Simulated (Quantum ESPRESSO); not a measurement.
# NiAgO2: energy over the lowest, antiferro +- against volume, fitted and tested on a withheld row

System: NiAgO2, 2 Ni, 2 Ag and 4 O in the cell, space group P6_3/mmc. From the study “How volume moves the moments of NiAgO2”.

Method: PBE with U = 6 eV on Ni d; plane waves with GBRV 1.5 PBE potentials (Quantum ESPRESSO 7.5). Settings shared by all rows: cutoff 544.23 eV, 8×8×2 k-mesh, fermi-dirac occupations, smearing width 0.05 eV.

Computed values, one withheld:

| volume (factor) | energy over the lowest, antiferro +- (meV an atom) |
| --- | --- |
| 0.92 | 58.91 |
| 0.96 | 22.23 |
| 1 | 6.74 |
| 1.04 | ? |
| 1.08 | 22.64 |

Choose a law, fit it, and give the withheld energy over the lowest, antiferro +- (volume = 1.04 factor).

**Law.** Energy against volume follows the Birch–Murnaghan form, which is a polynomial in the Eulerian strain: second order (which fixes B′ at 4), a parabola in t = (V/1)^(−2/3) − 1. In symbols, E = c0 + c1 t + c2 t², with energy over the lowest, antiferro +- in meV an atom.

**Fit.** Least squares on 4 rows gives c0 = 6.5959, c1 = 255.176 and c2 = 11527.3.

```csv
volume (factor),t,computed,fit,computed − fit
0.92,0.057162,58.91,58.847,0.063
0.96,0.027588,22.23,22.409,-0.179
1,0,6.74,6.596,0.144
1.08,-0.050013,22.64,22.667,-0.027
```

The slope vanishes at t = -0.01107, so the minimum lies at V = 1 × (1 + t)^(−3/2) = 1.017. That is the minimum of this magnetic state alone.

Shape and fractional positions are held, so this modulus can lie above that of a cell free to relax.

**Prediction.** At volume = 1.04 factor, t = -0.025808, so the law predicts 7.688 meV an atom. The computed value is 8.11 meV an atom, 0.422 above the prediction. The row lies between fitted rows, so this is an interpolation.

Wall times in the study that this comes from, which may hold more runs than are used here (Quantum ESPRESSO's pw.x, SCF, NiAgO2, 8 atoms, k-mesh 8×8×2, cutoff 544.2 eV), all on 4 MPI ranks of Intel Xeon at 2.70GHz, shared host:

| level | runs | wall time |
| --- | --- | --- |
| PBE+U, spin-polarised | 10 | 83 s to 2.6 min each |
| PBE+U | 5 | 40 to 67 s each |

[Logs and program files are shortened in this print: banners, set-up blocks, solver, clock and traceback lines can be left out without a mark of their own.]

[Logs are printed without paths, hosts, clocks, repeated set-up lines and the standing remarks that a program may print on its own settings, such as how far it seeks lower states.]

[Hosts, paths, dates, database ids (printed as entryN), source tags and the programs' standing remarks are cut or masked in the printed files.]

[Where a cell is said to come from a database of computed structures, the database is the Materials Project.]
